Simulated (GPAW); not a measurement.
# How the form of the self-energy moves the gap of MoS2 (P6_3/mmc)

Wanted: the gap of MoS2 (P6_3/mmc) under several approximations, with cost.

Calculated with GPAW 26.7.0; LDA and many-body steps on it, plane waves.

The database entry behind the starting cell differs from later determinations by our own check (about 0.3 % long), so it need not match the best structure at ambient conditions.

## Step 1: Starting point

It takes space group P6_3/mmc (No. 194, hexagonal). Conventional cell: a = 3.169 Å, b = 3.169 Å, c = 12.324 Å, α = 90.00°, β = 90.00°, γ = 120.00°. Nearest to Mo lie 6 S at 2.41 Å. S has 3 Mo at 2.41 Å nearest. Farther neighbours and most contacts between anions are not listed.

Structure file:

```cif
data_structure
_symmetry_space_group_name_H-M 'P6_3/mmc'
_symmetry_Int_Tables_number 194
_cell_length_a 3.1690
_cell_length_b 3.1690
_cell_length_c 12.3240
_cell_angle_alpha 90.000
_cell_angle_beta 90.000
_cell_angle_gamma 120.000
_cell_volume 107.18
loop_
_atom_site_label
_atom_site_type_symbol
_atom_site_symmetry_multiplicity
_atom_site_Wyckoff_symbol
_atom_site_fract_x
_atom_site_fract_y
_atom_site_fract_z
_atom_site_occupancy
Mo1 Mo 2 c 0.33333 0.66667 0.25000 1
S1 S 4 f 0.33333 0.66667 0.62300 1
```

The cell and positions come from the Crystallography Open Database and are kept as given unless a step says otherwise.

## Step 2: Empty states on the mesh, 6×6×2 mesh, 253 bands

This step: GPAW 26.7.0; DFT, LDA, plane waves, PAW.

The sums over transitions need many empty states on a uniform mesh; this step solves for them.

Contents of run.py:

```python
import json
import numpy as np
from gpaw.mpi import world
from gpaw import GPAW

calc = GPAW('gs.gpw').fixed_density(kpts={'size': (6, 6, 2), 'gamma': True},
    parallel={'domain': 1, 'band': 1},
    txt='nscf.txt')
calc.diagonalize_full_hamiltonian(nbands=253)
calc.write('full.gpw', mode='all')
res = {}
kpts = calc.get_ibz_k_points()
res['kpts'] = kpts
res['eigenvalues'] = [calc.get_eigenvalues(kpt=k) for k in range(len(kpts))]
res['n_electrons'] = calc.get_number_of_electrons()

if world.rank == 0:
    with open('result.json', 'w') as f:
        json.dump(res, f, default=lambda x: x.tolist())
```

The run is started by

```
mpirun -n 8 gpaw python run.py
```

Numbers of over 12 decimals in the logs are rounded to 6 here.

The log of the run:

```text
Diagonalizing LCAO Hamiltonian
Converting LCAO to pw mode
convergence criteria:
- Maximum integral of absolute [eigenst]ate change: 4e-08 eV^2 / valence electron
maximum number of iterations: 100

SCF iterations
|iter     |     time |      energy | eigst |  dens |
|iter:   1|  |             | +0.56 |       |
|iter:   2|  |             | -0.80 |       |
|iter:   3|  |             | -1.84 |       |
[...]
|iter:   9|  |             | -6.50 |       |
|iter:  10|  |             | -7.04 |       |
|iter:  11|  |             | -7.65c|       |
SCF steps: 11
  __  _  _
 | _ |_)|_||  |
 |__||  | ||/\| - 26.7.0

Input parameters:
  mode=PW(ecut=450.000000),
  convergence={'density': 1e-06, 'bands': -3},
  gpts=array([16, 16, 63]),
  kpts=MonkhorstPack(size=(6, 6, 2), gamma=True),
  maxiter=100,
  nbands=35,
  occupations=Occupations(name='fermi-dirac', width=0.001, fixmagmom=False),
  parallel={'domain': 1, 'band': 1},
  xc=XC(name='LDA')
Matrix size: 2347x2347
# Writing to full.gpw (mode='all')
  [... matrices ...]

timing:  # [seconds]
  Total: 16.252  # ━━━━━━━━━━━━━━━━━━━━━━━━━━━━━━━━━━━━━━━━━━━━━━━━━━━━━━━━━━
```

It took 23 s on 8 MPI ranks of Intel Xeon 6975P-C (Granite Rapids), shared host; peak memory 4.5 GiB; 3 min of CPU time.

This step gave:

* gap: 0.8093 eV
* k of the valence top: 0, 0, 0
* k of the conduction bottom: 0.3333, -0.1667, 0
* least direct gap: 1.636 eV
* k points computed: 14
* lowest point of the top converged band, above the valence top: 81.4842 eV

On this mesh the gap is 0.809 eV.

## Step 3: G0W0, Godby-Needs plasmon pole

G0W0 replaces the xc potential by the self-energy, built once from these orbitals. Only a window of levels is corrected, while the sums run over the empty bands that the input names.

This step: G0W0 with a vertex from the rALDA kernel on LDA, plane waves, PAW.

Contents of run.py:

```python
import json
import numpy as np
from gpaw.mpi import world
from gpaw.response.g0w0 import G0W0

gw = G0W0('full.gpw',
    filename='gw',
    kpts=[0, 4, 8],
    bands=(24, 28),
    ecut=100,
    nbands=243,
    integrate_gamma='WS',
    ppa=True,
    xc='rALDA',
    fxc_mode=None,
    fxc_modes=['GWP', 'GWS', 'GWG'],
    do_GW_too=True)
gw.calculate()
res = {mode: {k: v for k, v in r.items() if k != 'sigma_eskwn'}
       for mode, r in gw.all_results.items()}

if world.rank == 0:
    with open('result.json', 'w') as f:
        json.dump(res, f, default=lambda x: x.tolist())
```

The run is started by

```
mpirun -n 8 gpaw python run.py
```

The log of the run:

```text
Using integrator: PointIntegrator
FrequencyGridDescriptor(from 0.000+0.000j to 0.000+27.211j eV, 2 points)
Nonperiodic BCs:  [False False False]
Using integrator: PointIntegrator
FrequencyGridDescriptor(from 0.000+0.000j to 0.000+27.211j eV, 2 points)
Nonperiodic BCs:  [False False False]
  ___  _ _ _
 |   || | | |
 | | || | | |
 |__ ||_____|
 |___|

BZ k-points: Symmetries present (total): 12

  [... matrices ...]
72 k-points: 6 x 6 x 2 Monkhorst-Pack grid + [1/12,1/12,1/4]
14 k-points in the irreducible part of the Brillouin zone
       k-points in crystal coordinates                weights
   0:     0.00000000    0.00000000    0.00000000          1/72
   1:     0.00000000    0.00000000    0.50000000          1/72
   2:     0.16666667    0.00000000    0.00000000          6/72
   3:     0.16666667    0.00000000    0.50000000          6/72
   4:     0.33333333   -0.16666667    0.00000000          6/72
   5:     0.33333333   -0.16666667    0.50000000          6/72
   6:     0.33333333    0.00000000    0.00000000          6/72
   7:     0.33333333    0.00000000    0.50000000          6/72
   8:     0.33333333    0.33333333    0.00000000          2/72
   9:     0.33333333    0.33333333    0.50000000          2/72
          ...
  13:     0.50000000    0.50000000    0.50000000          3/72

Distributing spins, k-points and bands (1 x 3 x 4) over 8 processes
Number of blocks: 1

Quasi particle states:
k-points (IBZ indices): [0, 4, 8]
Band range: (24, 28)
  [... matrices ...]
Computational parameters:
Plane wave cut-off: 100 eV
Number of bands: 243
Coulomb cutoff: None
Broadening: 0.1 eV

fxc modes: GW, GWG, GWP, GWS
Kernel: rALDA
Using Godby-Needs plasmon-pole approximation:
  Fitting energy: i*E0, E0 = 1.000 Hartree
Summing all q:

Calculating screened Coulomb potential
No Coulomb truncation
FrequencyGridDescriptor(from 0.000+0.000j to 0.000+27.211j eV, 2 points)
Removing empty qpoint cache files...

Calculating chi0 body with:
    Ground state adapter containing:
    Number of spins: 1
    Number of kpoints: 72
    Number of irreducible kpoints: 14
    Number of completely occupied states: 26
    Number of partially occupied states: 26
    Occupied states memory: 6.3984375 M / cpu

    Linear response parametrization:
    q_c: [1.3877787807814457e-17, 1.3877787807814457e-17, 0.0]
    Number of frequency points: 2
    Planewave cutoff: 100.0
    Number of bands: 243
    Number of planewaves: 255
    Broadening (eta): 1e-06
    comm.size: 8
    kncomm.size: 8
    blockcomm.size: 1

    Memory estimate of potentially large arrays:
        chi0_wGG: 1.984406 M / cpu
Integrating chi0 body.

Symmetries of q_c:
    Direct symmetries (Uq -> q): 12
    Indirect symmetries (TUq -> q): 0
In total 12 allowed symmetries.

  [... matrices ...]
14 groups of equivalent kpoints. 80.555556% reduction.

Integral kind: response function
Integrating chi0 head and wings.

Symmetries of q_c:
    Direct symmetries (Uq -> q): 12
    Indirect symmetries (TUq -> q): 0
In total 12 allowed symmetries.

  [... matrices ...]
14 groups of equivalent kpoints. 80.555556% reduction.

Integral kind: response function wings
Calculating rALDA kernel at 100.0 eV cutoff
q point 0 complete
q point 1 complete
q point 2 complete
q point 3 complete
q point 4 complete
q point 5 complete
[...]
q point 9 complete
q point 10 complete
q point 11 complete
[... the further q-points ...]

Results:
f:      Occupation numbers
eps:     KS-eigenvalues [eV]
vxc:     KS vxc [eV]
exx:     Exact exchange [eV]
sigma:   Self-energies [eV]
dsigma:  Self-energy derivatives
Z:       Renormalization factors
qp:      QP-energies [eV]

k-point 0 (0): (0.000, 0.000, 0.000)                GWP
band       f     eps     vxc     exx   sigma  dsigma       Z      qp
                                                                  GWP
  24   1.000   6.787 -16.293 -18.450   1.956  -0.298   0.771   6.632
  25   1.000   7.947 -19.433 -19.675   0.863  -0.301   0.769   8.424
  26   0.000  10.024 -18.779 -13.861  -3.789  -0.298   0.771  10.894
  27   0.000  10.024 -18.779 -13.861  -3.789  -0.298   0.771  10.894
                                                                  GWS
  24   1.000   6.787 -16.293 -18.450   2.276  -0.262   0.792   6.881
  25   1.000   7.947 -19.433 -19.675   1.145  -0.270   0.787   8.657
[...]
GWG
[...]
GW
[...]
k-point 1 (4): (0.333, -0.167, 0.000)                GWP
band       f     eps     vxc     exx   sigma  dsigma       Z      qp
                                                                  GWP
[...]
GWS
[...]
GWG
[...]
GW
[...]
k-point 2 (8): (0.333, 0.333, 0.000)                GWP
band       f     eps     vxc     exx   sigma  dsigma       Z      qp
                                                                  GWP
[...]
GWS
[...]
GWG
[...]
GW
[...]
25   1.000   7.316 -19.379 -19.448   0.890  -0.286   0.778   7.954
  26   0.000   8.952 -20.859 -16.199  -3.087  -0.288   0.777  10.174
  27   0.000   8.952 -20.859 -16.199  -3.087  -0.288   0.777  10.174
```

Wall time 13 min (8 MPI ranks); peak memory 12 GiB; 1.7 h of CPU time.

Numbers from this step:

```
gap with the vertex in the polarisability    : 1.166 eV
gap with the vertex in the self-energy       : 1.242 eV
gap with the vertex in both                  : 1.214 eV
G0W0 gap on the points computed              : 1.196 eV
least direct G0W0 gap on the computed points : 2.220 eV
Z at the valence top                         : 0.7770
Z at the conduction bottom                   : 0.7853
starting gap on the mesh                     : 0.8093 eV
k of the valence top                         : 0, 0, 0
k of the conduction bottom                   : 0.3333, -0.1667, 0
```

The gap on the mesh goes from 0.81 eV to 1.20 eV, a correction of +0.39 eV.

## Step 4: G0W0 with rALDA vertex

run.py, as its differences from that of step 3:

```diff
@@ -9,4 +9,4 @@
     bands=(24, 28),
-    ecut=100,
-    nbands=243,
+    ecut=60,
+    nbands=113,
     integrate_gamma='WS',
@@ -14,5 +14,3 @@
     xc='rALDA',
-    fxc_mode=None,
-    fxc_modes=['GWP', 'GWS', 'GWG'],
-    do_GW_too=True)
+    fxc_mode='GWG')
 gw.calculate()
```

The run is started by

```
mpirun -n 8 gpaw python run.py
```

The log of the run:

```text
Using integrator: PointIntegrator
FrequencyGridDescriptor(from 0.000+0.000j to 0.000+27.211j eV, 2 points)
Nonperiodic BCs:  [False False False]
Using integrator: PointIntegrator
FrequencyGridDescriptor(from 0.000+0.000j to 0.000+27.211j eV, 2 points)
Nonperiodic BCs:  [False False False]
  ___  _ _ _
 |   || | | |
 | | || | | |
 |__ ||_____|
 |___|

BZ k-points: Symmetries present (total): 12

  [... matrices ...]
72 k-points: 6 x 6 x 2 Monkhorst-Pack grid + [1/12,1/12,1/4]
14 k-points in the irreducible part of the Brillouin zone
       k-points in crystal coordinates                weights
   0:     0.00000000    0.00000000    0.00000000          1/72
   1:     0.00000000    0.00000000    0.50000000          1/72
   2:     0.16666667    0.00000000    0.00000000          6/72
[...]
9:     0.33333333    0.33333333    0.50000000          2/72
          ...
  13:     0.50000000    0.50000000    0.50000000          3/72

Distributing spins, k-points and bands (1 x 3 x 4) over 8 processes
Number of blocks: 1

Quasi particle states:
k-points (IBZ indices): [0, 4, 8]
Band range: (24, 28)
  [... matrices ...]
Computational parameters:
Plane wave cut-off: 60 eV
Number of bands: 113
Coulomb cutoff: None
Broadening: 0.1 eV

fxc modes: GWG
Kernel: rALDA
Using Godby-Needs plasmon-pole approximation:
  Fitting energy: i*E0, E0 = 1.000 Hartree
Summing all q:

Calculating screened Coulomb potential
No Coulomb truncation
FrequencyGridDescriptor(from 0.000+0.000j to 0.000+27.211j eV, 2 points)
Removing empty qpoint cache files...

Calculating chi0 body with:
    Ground state adapter containing:
    Number of spins: 1
    Number of kpoints: 72
    Number of irreducible kpoints: 14
    Number of completely occupied states: 26
[...]
Number of planewaves: 99
    Broadening (eta): 1e-06
    comm.size: 8
    kncomm.size: 8
    blockcomm.size: 1

    Memory estimate of potentially large arrays:
        chi0_wGG: 0.299103 M / cpu
Integrating chi0 body.

Symmetries of q_c:
    Direct symmetries (Uq -> q): 12
    Indirect symmetries (TUq -> q): 0
In total 12 allowed symmetries.

  [... matrices ...]
14 groups of equivalent kpoints. 80.555556% reduction.

Integral kind: response function
Integrating chi0 head and wings.

Symmetries of q_c:
    Direct symmetries (Uq -> q): 12
    Indirect symmetries (TUq -> q): 0
In total 12 allowed symmetries.

  [... matrices ...]
14 groups of equivalent kpoints. 80.555556% reduction.

Integral kind: response function wings
Calculating rALDA kernel at 60.0 eV cutoff
q point 0 complete
q point 1 complete
q point 2 complete
[...]
q point 11 complete
q point 12 complete
[... the further q-points ...]

Results:
f:      Occupation numbers
eps:     KS-eigenvalues [eV]
vxc:     KS vxc [eV]
exx:     Exact exchange [eV]
sigma:   Self-energies [eV]
dsigma:  Self-energy derivatives
Z:       Renormalization factors
qp:      QP-energies [eV]

k-point 0 (0): (0.000, 0.000, 0.000)                GWG
band       f     eps     vxc     exx   sigma  dsigma       Z      qp
                                                                  GWG
  24   1.000   6.787 -16.293 -18.450   2.556  -0.265   0.790   7.102
  25   1.000   7.947 -19.433 -19.675   1.370  -0.275   0.784   8.831
  26   0.000  10.024 -18.779 -13.861  -3.224  -0.269   0.788  11.359
[...]
k-point 1 (4): (0.333, -0.167, 0.000)                GWG
band       f     eps     vxc     exx   sigma  dsigma       Z      qp
                                                                  GWG
[...]
k-point 2 (8): (0.333, 0.333, 0.000)                GWG
band       f     eps     vxc     exx   sigma  dsigma       Z      qp
                                                                  GWG
[...]
26   0.000   8.952 -20.859 -16.199  -2.725  -0.278   0.782  10.465
  27   0.000   8.952 -20.859 -16.199  -2.725  -0.278   0.782  10.465
```

The job ended after 2.2 min (8 MPI ranks; peak memory 5.8 GiB).

This step gave:

```yaml
quasiparticle_gap_on_the_points_computed: 1.181 eV
least_direct_quasiparticle_gap_on_the_computed_points: 2.176 eV
z_at_the_valence_top: 0.7842
z_at_the_conduction_bottom: 0.7935
starting_gap_on_the_mesh: 0.8093 eV
k_of_the_valence_top: 0, 0, 0
k_of_the_conduction_bottom: 0.3333, -0.1667, 0
```

Against G0W0 in GPAW (6×6×2 mesh, 243 bands, screening to 100 eV, Godby-Needs plasmon pole), the gap moves by −0.015 eV.

## Step 5: Side by side

Times are wall times on 8 MPI ranks of Intel Xeon 6975P-C (Granite Rapids), shared host, good to a factor of about two.

```
                           run   mesh  bands  screening cutoff (eV)  DFT gap (eV)  gap on the mesh (eV)  direct (eV)     time
G0W0, Godby-Needs plasmon pole  6×6×2    243                    100         0.809                 1.196        2.220   13 min
        G0W0 with rALDA vertex  6×6×2    113                     60         0.809                 1.181        2.176  2.2 min
```

## Step 6: Summary of results

```yaml
g0w0_godby_needs_plasmon_pole: 1.196 eV
g0w0_with_ralda_vertex: 1.181 eV
known_limits: not at the basis limit; no spin-orbit coupling; coarse k mesh
```

**Reading.** G0W0 with rALDA vertex: −0.015 eV against G0W0, Godby-Needs plasmon pole, at other bands or cutoff, so not like for like. With the rALDA kernel as a vertex the gap is 1.17 eV (in the polarisability), 1.24 eV (in the self-energy) and 1.21 eV (in both), against 1.20 eV without. Bands and cutoff are finite, so the gap is not at the basis limit. The miss can reach some tenths of an eV and take either sign; the mesh is an error of its own. These stock PAW sets were not made for GW. In the G0W0 runs levels were corrected at 3 k points alone, so a gap called «on the mesh» is the least over those, and an edge elsewhere would be missed. The 6×6×2 mesh is coarse for this cell, which bears on the long-range parts of exchange and screening. The many-body steps are scalar-relativistic: spin-orbit coupling is not in them.

[Paths, hosts, dates, memory and timing lines, banners, echoed tables and standing remarks are left out of the program output.]

[Logs are printed without paths, hosts, clocks, repeated set-up lines and the standing remarks that a program may print on its own settings, such as how far it seeks lower states.]

[Runs of the session that timed out or met a known fault of the program may be left out.]

[Hosts, paths, dates, database ids (printed as entryN), source tags and the programs' standing remarks are cut or masked in the printed files.]
